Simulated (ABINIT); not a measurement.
SnSe2 (P-3m1), treated twice.

Symmetry: P-3m1, No. 164, trigonal system. The conventional cell has a = 3.811 Å, b = 3.811 Å, c = 6.136 Å, α = 90.00°, β = 90.00°, γ = 120.00°. Nearest to Sn lie 6 Se at 2.68 Å. Nearest to Se lie 3 Sn at 2.68 Å. Farther neighbours and most contacts between anions are not listed.

```xyz
3
Lattice="3.8110 0.0000 0.0000 -1.9055 3.3004 0.0000 0.0000 0.0000 6.1360" Properties=species:S:1:pos:R:3 pbc="T T T"
Sn    0.0000    0.0000    0.0000
Se    0.0000    2.2003    1.5279
Se    1.9055    1.1001    4.6081
```

The cell and positions come from the Crystallography Open Database and are kept as given unless a step says otherwise.

The first (ABINIT, G0W0 on PBE, norm-conserving files, 3×3×2 mesh, 124 bands, screening to 108.8 eV, Godby-Needs plasmon pole) moved the gap on the mesh from 1.10 eV to 1.67 eV.

What gap does the second give (ABINIT, self-consistent COHSEX on PBE, norm-conserving files, 3×3×2 mesh, 124 bands, screening to 108.8 eV, static, carried to self-consistency)?

2.21 eV, that is +0.54 eV from the first. The static self-energy lacks the factor Z, and iterating it weakens the screening, so it overshoots.

A denser mesh or path gives a starting gap of 0.72 eV: the GW mesh misses a band edge, so its gaps are not the fundamental one.

The 3×3×2 mesh is coarse for this cell, which bears on the long-range parts of exchange and screening.

Measured cost of this study's runs, whether or not they are used above (ABINIT, PBE, SnSe2, 3 atoms, cutoff 48 Ha), all on 8 MPI ranks of Arm Neoverse V1, shared host:

| run | k-mesh | bands | screening cutoff | frequencies | runs | wall time |
| --- | --- | --- | --- | --- | --- | --- |
| SCF | 6×6×4 | – | – | – | 1 | 51 s |
| states at fixed density | 3×3×2 | 136 | – | – | 1 | 37 s |
| screening | 3×3×2 | 124 | 4 Ha | plasmon pole | 1 | 28 s |
| G0W0 self-energy | 3×3×2 | 124 | 4 Ha | plasmon pole | 1 | 5.1 s |
| self-consistent COHSEX self-energy, one cycle | 3×3×2 | 124 | 4 Ha | – | 5 | 38 to 40 s each |
| screening, one cycle | 3×3×2 | 124 | 4 Ha | – | 8 | 15 s each |

Each time is that of one step. Some steps read the files of earlier runs, which need not all be listed here.

[Paths, hosts, dates, memory and timing lines, banners, echoed tables and standing remarks are left out of the program output.]

[Logs are printed without paths, hosts, clocks, repeated set-up lines and the standing remarks that a program may print on its own settings, such as how far it seeks lower states.]

[Runs of the session that timed out or met a known fault of the program may be left out.]

[Hosts, paths, dates, database ids (printed as entryN), source tags and the programs' standing remarks are cut or masked in the printed files.]

[G0W0 gaps are taken among the corrected bands and points alone; a level outside them can change the order at an edge.]

[Where the unnamed code stands beside ABINIT at settings called matched, ABINIT's density can come from a denser mesh and the files from another edition; pairs whose starting gaps differed by over 0.03 eV were left out, so agreement reads better than it is.]
